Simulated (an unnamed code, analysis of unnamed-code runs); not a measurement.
# Na2MoO4 (Fd-3m): Na_i (8-fold void), q = −1, part 2 of 2

How does the lattice of Na2MoO4 (Fd-3m) respond to Na_i (8-fold void) at charge −1, and which states lie at the filling edge? The model is a cell of 56 host atoms with 1 Na put in.

unnamed code; plane-wave PAW DFT, PBEsol; relaxation and single points of a defect supercell at fixed charge in a uniform background.

So far: Set-up; Relaxing the atoms, PBEsol.

**3. Levels and charges at this geometry**

Level of this step: plane-wave PAW DFT, PBEsol; single point of a charged defect supercell on the structure relaxed with PBEsol; PAW set soft_1 (unnamed code).

This run also reports how far each state near the gap is spread, and the spin density at the nuclei.

File qm1_M2.point/input.yaml:

```yaml
crystal:
  checkpoint: "../qm1_M2.relax_smeared.run"
  host: checkpoint
total_charge: -1
basis:
  ecutwfc: 420
  xc_grid: 2
hamiltonian:
  xc: pbesol
  pseudopotentials: { kind: paw, paw: { folder: soft_1 }, xc_functional: pbe }
kpoints:
  mp_grid: { grid: [1, 1, 1] }
magnetization:
  spin_polarized: true
  initial_magnetization: 2
  spin_locking: { lock_magnetization: hard }
scf:
  occupations: { method: fermi_dirac, width: 0.01 }
  max_iter: 100
output:
  forces: true
  eigenvalues: true
  charged_corrections:
    epsilon: 2.94
    static_epsilon: 6.43
    defect_position: [0.0, 1.0, 0.0]
  eigenstates: { localisation: true }
  populations: true
  efg: {}
  band_densities: [{ bands: [v1, v1] }, { bands: [c1, c1] }]
  write_density: true
  write_potential: true
  volumetric_format: npy
  elf: true
checkpoint:
  read: "../qm1_M2.relax_smeared.run"
  write: "../qm1_M2.point.run"
  compress: false
  write_wavefunctions: false
  write_every: 100000
```

Run with:

```console
> dft run input.yaml --threads 4 --pin off --max-ram 7536MiB --backend cpu --events-out ev --progress --plain --runs-dir out
```

Numbers of over 12 decimals in the logs are rounded to 6 here.

Output:

```text
[...]
crystal.checkpoint: the structure is that of <dir>, a `relax` run, at its step 6: its result, under pbesol at a charge of -1 e; 57 atoms read, 0 with a starting moment; crystal.structure_sha256 for this input is
Mo: output.efg is read without spin–orbit coupling, which moves field gradients at and beside such atoms by some per cent and up to a factor of two; PAW files take it under magnetization.noncollinear and magnetization.spin_orbit
[...]
Crystal: 57 atoms, lattice volume = 750.087 Å³
Basis set: ecut = 420 eV, 14771 PW (Γ), exchange–correlation on 128×128×128 points (8 copies of the dense FFT grid, shifted against one another)
Bands: 287, of which v1, the nominal top of the filled ones, is band 229 counted from 1 (228 counted from 0)
Symmetry: 1 space group operations
[...]
k-points: 1
[...]
Stability of the state it starts from, as read at its close in the collinear treatment: not read negative (Ritz values of 1 − χ₀K, real part plus size of imaginary part, from 0.89 to 1.2, by its mixing steps under no symmetry); [...]
Starting moments: Σ|m| = 2 μB on 57 of 57 sites; this step starts from the density that it was given
[...]
SCF iter   1: F=—  HF=-82239.836467 eV  |F-HF|=—  |Δ(HF+E_count)|=         —  Δρ=3.53e-7 (↑3.53e-7 ↓3.50e-8)  dr2=2.40e-9  dr2_m=1.97e-10  M=2.000 μB ∫|m|=2.086 μB  β_m=0.30  ethr=1.65e-12  ⟨swp⟩=4.0  Hψ=1420  notcnv=0
[...]
SCF iter   3: F=-82239.836467 eV  HF=-82239.836467 eV  |F-HF|=8.73e-11  |Δ(HF+E_count)|=  6.84e-10  Δρ=6.17e-8 (↑6.17e-8 ↓9.91e-9)  dr2=9.58e-11  dr2_m=6.02e-12  M=2.000 μB ∫|m|=2.086 μB  ethr=1.00e-12  ⟨swp⟩=5.0  Hψ=2155  notcnv=0
SCF 1 converged in 3 iterations: F = -82239.836467 eV  dr2 = 9.58e-11
[...]
SCF converged after 3 iterations
[...]
Magnetization: 2.0000 μB (230.0000 up, 228.0000 down)
Absolute magnetization: 2.0942 μB (∫|ρ↑−ρ↓|, with the PAW one-centre terms)
[...]
Per-site moments (μB) at R_I (Å): [(0.00156705, 0.921108), (0.00131234, 0.970872), (0.00131495, 0.971039), [... 54 left out ...]
Free energy (F): -82239.836467 eV
[...]
Internal energy: -82239.815457 eV  (E = F + TS)
E sigma→0 (E₀):  -82239.825962 eV
Entropy (-TS):   -0.021009 eV (-0.369 meV/atom)
Fermi energy:    8.754846 (↑ 8.754846, ↓ 6.661324) eV
[...]
--- Forces (eV/Å), atoms counted from 1 ---
  atom   1  Na     0.00006171    -0.00040951    -0.00012436
  atom   2  Na    -0.00040710    -0.00021042    -0.00032069
  [... 3 atoms left out ...]
  atom   6  Na    -0.00008268     0.00032895     0.00008235
  [... 5 atoms left out ...]
  atom  12  Na     0.00031589    -0.00013269    -0.00045629
  [... 2 atoms left out ...]
  atom  15  Na     0.00023031    -0.00025209    -0.00013463
  [... 12 atoms left out ...]
  atom  28  O     -0.00067083    -0.00017332    -0.00051202
  [... 2 atoms left out ...]
  atom  31  O     -0.00036584     0.00064725    -0.00011695
  [... 9 atoms left out ...]
  atom  41  O      0.00071840     0.00087588    -0.00052376
  [... 4 atoms left out ...]
  atom  46  O      0.00065354    -0.00055838     0.00059133
  [... 8 atoms left out ...]
  atom  55  O     -0.00101811     0.00069676     0.00088135
  [... 1 atom left out ...]
  atom  57  Na    -0.00024166     0.00017364    -0.00000864
  max |Σ_I F_I| component: 1.44e-5 eV/Å
--- PAW observables at the nuclei: V_zz in 10²¹ V/m², potentials from the cell's mean, atoms counted from 1 ---
  atom   1  Na V_zz =    +2.466390   η = 0.0007   by run symmetry: allowed
            electrostatic potential = -978.444798 V   contact ρ = 5895.459445 e/Å³   contact ρ_s (e/Å³): all electrons +0.045094, valence +0.045783
  [... 8 lines on atoms farther from the defect left out ...]
  atom   6  Na V_zz =    +2.470144   η = 0.0001   by run symmetry: allowed
[...]
atom  12  Na V_zz =    +2.467646   η = 0.0006   by run symmetry: allowed
[...]
atom  15  Na V_zz =    +2.464894   η = 0.0005   by run symmetry: allowed
[...]
atom  28  O  V_zz =    +2.546440   η = 0.0006   by run symmetry: allowed
[...]
atom  31  O  V_zz =    +2.576739   η = 0.1840   by run symmetry: allowed
[...]
atom  41  O  V_zz =    +2.547381   η = 0.0007   by run symmetry: allowed
[...]
atom  46  O  V_zz =    +2.545231   η = 0.0003   by run symmetry: allowed
[...]
atom  55  O  V_zz =    +2.550575   η = 0.0001   by run symmetry: allowed
[...]
atom  57  Na V_zz =    +0.008448   η = 0.7245   by run symmetry: allowed
[...]
--- Charged-cell corrections in eV (Makov–Payne, q = -1.000 e, ε = 2.940 of the electrons, 6.430 with the ions) ---
[...]
E_corr1          = +0.764731  (monopole, q²α_M/2εL)
  F Makov-Payne    = n/a  (the rows are of the electrons' constant alone; dft place-levels tells what screens the charge)
[...]
--- Band table (eV) ---
[...]
--- Löwdin populations: 57 sites ---
  site symbol       q [e]    m [muB]
     0     Na      8.2610     0.0024
     1     Na      8.2688     0.0009
  [... 3 atoms left out ...]
     5     Na      8.2610     0.0024
  [... 5 atoms left out ...]
    11     Na      8.2610     0.0024
  [... 2 atoms left out ...]
    14     Na      8.2610     0.0024
  [... 12 atoms left out ...]
    27      O      6.7837     0.0149
  [... 2 atoms left out ...]
    30      O      6.7392     0.0138
  [... 9 atoms left out ...]
    40      O      6.7838     0.0149
  [... 4 atoms left out ...]
    45      O      6.7835     0.0149
  [... 8 atoms left out ...]
    54      O      6.7842     0.0149
  [... 1 atom left out ...]
    56     Na      8.2479     0.0011
  spilling = 0.004954 (of n_electrons = 458.000000)
--- Band densities, each state counted as filled ---
  window                                       electrons  max residual (eV)  cut levels
  bands: [v1, v1]                    1.000000 + 1.000000             1.7e-6           2
  bands: [c1, c1]                    1.000000 + 1.000000             1.7e-6           2
```

Run time: 27 s. Hardware: 4 threads of Arm Neoverse N1, shared host; peak memory 1.4 GiB; 1.7 min of CPU time.

From eigenstates.tsv, first k-point; energies on the run's zero. The participation number counts the atoms that a state is spread over, of 57; bands count from 0.

```
spin  band  energy (eV)  occupation  participation  largest share on  share
down   222        4.325        1.00           22.7               O53   0.08
down   223        4.325        1.00           22.6               O25   0.07
down   224        4.325        1.00           22.7               O45   0.09
down   225        4.391        1.00           26.1               O54   0.05
down   226        4.391        1.00           27.9               O48   0.05
down   227        4.391        1.00           26.0               O47   0.05
down   228        8.928        0.00           19.6              Mo22   0.09
down   229        8.928        0.00           19.7              Mo18   0.09
down   230        8.963        0.00            9.4              Mo24   0.21
down   231        8.963        0.00           10.6              Mo22   0.19
down   232        8.963        0.00            9.2              Mo23   0.21
  up   224        4.310        1.00           22.8               O45   0.08
  up   225        4.371        1.00           26.3               O54   0.05
  up   226        4.371        1.00           28.2               O48   0.05
  up   227        4.372        1.00           25.9               O47   0.05
  up   228        8.741        0.81           20.1              Mo18   0.08
  up   229        8.741        0.81           20.1              Mo19   0.08
  up   230        8.766        0.25            8.9              Mo19   0.18
  up   231        8.785        0.05            9.5              Mo23   0.20
  up   232        8.785        0.04           11.2              Mo23   0.17
  up   233        8.786        0.04            9.4              Mo22   0.20
  up   234        8.838        0.00           10.4              Mo20   0.20
```

Löwdin populations of the atoms near the centre, and their excess over far atoms of the same element, which can also hold differences between inequivalent host sites (the log counts sites from 0):

```
atom  distance from the centre (Å)  electrons  excess
Na57                          0.01      8.248  -0.021
 O28                          2.12      6.784   0.060
 O41                          2.12      6.784   0.060
 O55                          2.13      6.784   0.060
 O46                          2.13      6.784   0.060
 Na6                          2.34      8.261  -0.008
Na15                          2.34      8.261  -0.008
Na12                          2.34      8.261  -0.008
```

The largest moments in the atoms' spheres: Mo18 0.11, Mo17 0.11, Mo19 0.11, Mo23 0.11, Mo21 0.11, Mo24 0.11 μB.

Contact couplings A = (2/3) μ0 ge μB gN μN ρs / (2S h), for each element's most abundant magnetic isotope:

```
atom  isotope  distance from the centre (Å)  contact spin density (e/Å³)  A (MHz)
Mo23     95Mo                          3.93                       -0.464     10.1
Mo21     95Mo                          3.93                       -0.462     10.0
Mo24     95Mo                          3.92                       -0.461     10.0
Mo22     95Mo                          3.93                       -0.461     10.0
Mo19     95Mo                          4.54                       -0.437      9.5
Mo17     95Mo                          4.54                       -0.437      9.5
Mo18     95Mo                          4.54                       -0.437      9.5
Mo20     95Mo                          7.86                       -0.314      6.8
Na15     23Na                          2.34                       0.0451      4.0
 Na1     23Na                          2.35                       0.0451      4.0
```

Spin density in the ac plane at fractional y = 0.000, through the centre, with atoms of Mo and Na within 0.45 Å of it.

Ten even steps from '_' (0.00 e/Å³) to '@' (0.14 e/Å³), each cell a mean:
```
__________________..==++====**--__________________
______________________..==--______________________
________________________....______________________
__________________________________________________
__________________________________________________
__________________________________________________
__________________________________________________
__________________________________________________
..______________________________________________..
##::____________________________________________==
%%--..________________________________________..++
++==--..____________________________________::====
**--::______________________________________..::==
@@--__________________________________________..**
--..____________________________________________::
__________________________________________________
__________________________________________________
__________________________________________________
__________________________________________________
__________________________________________________
__________________________________________________
________________________--::______________________
____________________::::==--::..__________________
__________________::##%%++++@@==__________________
```
Columns run along a (9.1 Å), rows up along c (9.1 Å). Atoms in or near the plane, at fractional coordinates: Mo at (0.00, 0.50), Mo at (0.50, 0.00), Na at (0.00, 0.00).

ELF in the ac plane at fractional y = 0.000, through the centre, with atoms of Mo and Na within 0.45 Å of it. It is the smooth field of the valence electrons, not physical close to the nuclei.

Ten even steps from '0' (0.01) to '9' (0.71), each cell a mean:
```
6720000012598983210000057
6301100144358743420011014
0012200157522236630012200
0022100036631146520012210
0011100012210122100001100
0000000000000000000000000
0010000000000000000000100
1244200010000000100013431
1257510000000000000036642
6436510000000000000036535
9842310000000000000023269
6961100000000000000001388
8952100000000000000012279
8634410000000000000035347
3247510000000000000036632
1256410010000000000025641
0122100000000000000001210
0000000000000000000000000
0000000001100011000000000
0012100024421135410011210
0023210147631247630012210
2102200145335434530012102
7610000022489963210000037
4730000012696893100000066
```
Columns run along a (9.1 Å), rows up along c (9.1 Å). Atoms in or near the plane, at fractional coordinates: Mo at (0.00, 0.50), Mo at (0.50, 0.00), Na at (0.00, 0.00).

Electrostatic potential energy in the ac plane at fractional y = 0.000, through the centre, with atoms of Mo and Na within 0.45 Å of it. With pseudopotentials it is smooth inside the atoms' cores, unlike the true potential.

Ten even steps from '_' (-54 eV) to '@' (11 eV), each cell a mean:
```
__--%%@@@@@@@@@@@@%%++______::##@@@@@@@@@@@@%%**__
**##%%@@@@@@@@@@@@@@##==::::++%%@@@@@@@@@@@@@@%%**
%%@@@@@@@@@@@@@@@@@@@@%%####%%@@@@@@@@@@@@@@@@@@@@
@@@@@@@@@@@@@@@@@@@@@@@@@@@@@@@@@@@@@@@@@@@@@@@@@@
@@@@@@@@@@@@@@@@@@@@@@@@@@@@@@@@@@@@@@@@@@@@@@@@@@
@@@@@@@@@@@@@@@@@@@@@@@@@@@@@@@@@@@@@@@@@@@@@@@@@@
@@@@@@@@@@@@@@@@@@@@@@@@@@@@@@@@@@@@@@@@@@@@@@@@@@
@@@@@@@@@@@@@@@@@@@@@@@@@@@@@@@@@@@@@@@@@@@@@@@@@@
%%%%@@@@@@@@@@@@@@@@@@@@@@@@@@@@@@@@@@@@@@@@@@@@%%
==**%%@@@@@@@@@@@@@@@@@@@@@@@@@@@@@@@@@@@@@@%%##++
__..**%%@@@@@@@@@@@@@@@@@@@@@@@@@@@@@@@@@@@@##==__
____==%%@@@@@@@@@@@@@@@@@@@@@@@@@@@@@@@@@@@@**..__
____==%%@@@@@@@@@@@@@@@@@@@@@@@@@@@@@@@@@@@@##::__
::==##@@@@@@@@@@@@@@@@@@@@@@@@@@@@@@@@@@@@@@%%**--
##%%%%@@@@@@@@@@@@@@@@@@@@@@@@@@@@@@@@@@@@@@@@%%##
@@@@@@@@@@@@@@@@@@@@@@@@@@@@@@@@@@@@@@@@@@@@@@@@@@
@@@@@@@@@@@@@@@@@@@@@@@@@@@@@@@@@@@@@@@@@@@@@@@@@@
@@@@@@@@@@@@@@@@@@@@@@@@@@@@@@@@@@@@@@@@@@@@@@@@@@
@@@@@@@@@@@@@@@@@@@@@@@@@@@@@@@@@@@@@@@@@@@@@@@@@@
@@@@@@@@@@@@@@@@@@@@@@@@@@@@@@@@@@@@@@@@@@@@@@@@@@
@@@@@@@@@@@@@@@@@@@@@@%%%%%%@@@@@@@@@@@@@@@@@@@@@@
%%%%@@@@@@@@@@@@@@@@%%**==++##%%@@@@@@@@@@@@@@%%%%
..++%%@@@@@@@@@@@@%%**..____--##@@@@@@@@@@@@@@##--
__..##@@@@@@@@@@@@%%==______..**@@@@@@@@@@@@%%++__
```
Columns run along a (9.1 Å; values clipped at the 3rd and 97th percentile), rows up along c (9.1 Å). Atoms in or near the plane, at fractional coordinates: Mo at (0.00, 0.50), Mo at (0.50, 0.00), Na at (0.00, 0.00).

From the caveats of place-levels on the PBEsol run of this state at the zone centre alone, each cut to its opening words:

- charge −1 (2 μB): it parts from the run at its places by a charge that spreads by about 4.1 Å along one vector (1.6 Å or more is wide), by its potential at epsilon 2.94, taken [...]
- charge −1 (2 μB): its only k-point is the zone centre, where a defect's energies can be off by tenths of an eV or more
- charge −1 (2 μB): a band-filling correction moves a carrier to the host's band edge, which changes its energy by -0.139 eV
- charge −1 (2 μB): flagged: stability check not made

**4. Outcome**

| Item | Value |
| --- | --- |
| charge | −1 |
| total moment | 2.00 μB, locked in the input |
| energy gained in the first finished relaxation of this state as set up | 3.10 eV, from the start as set up |
| largest displacement from the places given at the start | 0.37 Å |
| neighbours of Na57 | O 2.13, O 2.13, O 2.13, O 2.13, Na 2.34, Na 2.34, Na 2.34, Na 2.34 Å |
| states at the filling edge | filled in part |

At charge −1 the cell relaxes by 3.10 eV from its start (a figure that depends in part on that start) in its first finished relaxation; after the last one (PBEsol) atoms stand up to 0.37 Å from the places given at the start. place-levels (PBEsol) holds charge −1 at 2 μB (lowest) and 0 μB (0.07 eV over the lowest), and puts (0/−1) at 4.46 eV (with band filling) above the valence top, with a gap of 4.45 eV. The energy fell by 3.104 eV from the randomly displaced start; against the sites as typed, Na6 ends farthest off, by 0.37 Å, once the mean shift is taken out. Against a neutral run at the same places, place-levels reads the difference in charge as wide (4.08 Å where it is widest against the cell, wide from 1.57 Å); the carrier so read can be that of either run. Under PBEsol at the zone centre alone, some levels at the filling edge are filled in part, under a smearing of 0.01 eV. Under PBEsol at the zone centre alone, the place-levels run that reads this state adds a band-filling term of -0.14 eV, which it does where it finds carriers beyond a band edge of the host. Under PBEsol the spin or a carrier reads as spread out; as far as it is, those hyperfine couplings shrink as the cell grows and aren't those of a centre alone. Keep in mind: sampling at the zone centre alone can move energies of charged and open-shell states by tenths of an eV or more in cells of this size; PBEsol makes the gap too small and tends to spread out bound carriers.

[Logs are printed without paths, hosts, clocks, repeated set-up lines and the standing remarks that a program may print on its own settings, such as how far it seeks lower states.]

[Hosts, paths, dates, database ids (printed as entryN), source tags and the programs' standing remarks are cut or masked in the printed files.]

[A defect's name tells the site on which it was built; relaxed atoms can leave that site.]

[For some hosts the program warned that the k-mesh of the response run may be too coarse for force constants and the static dielectric constant; such warnings are not shown here.]
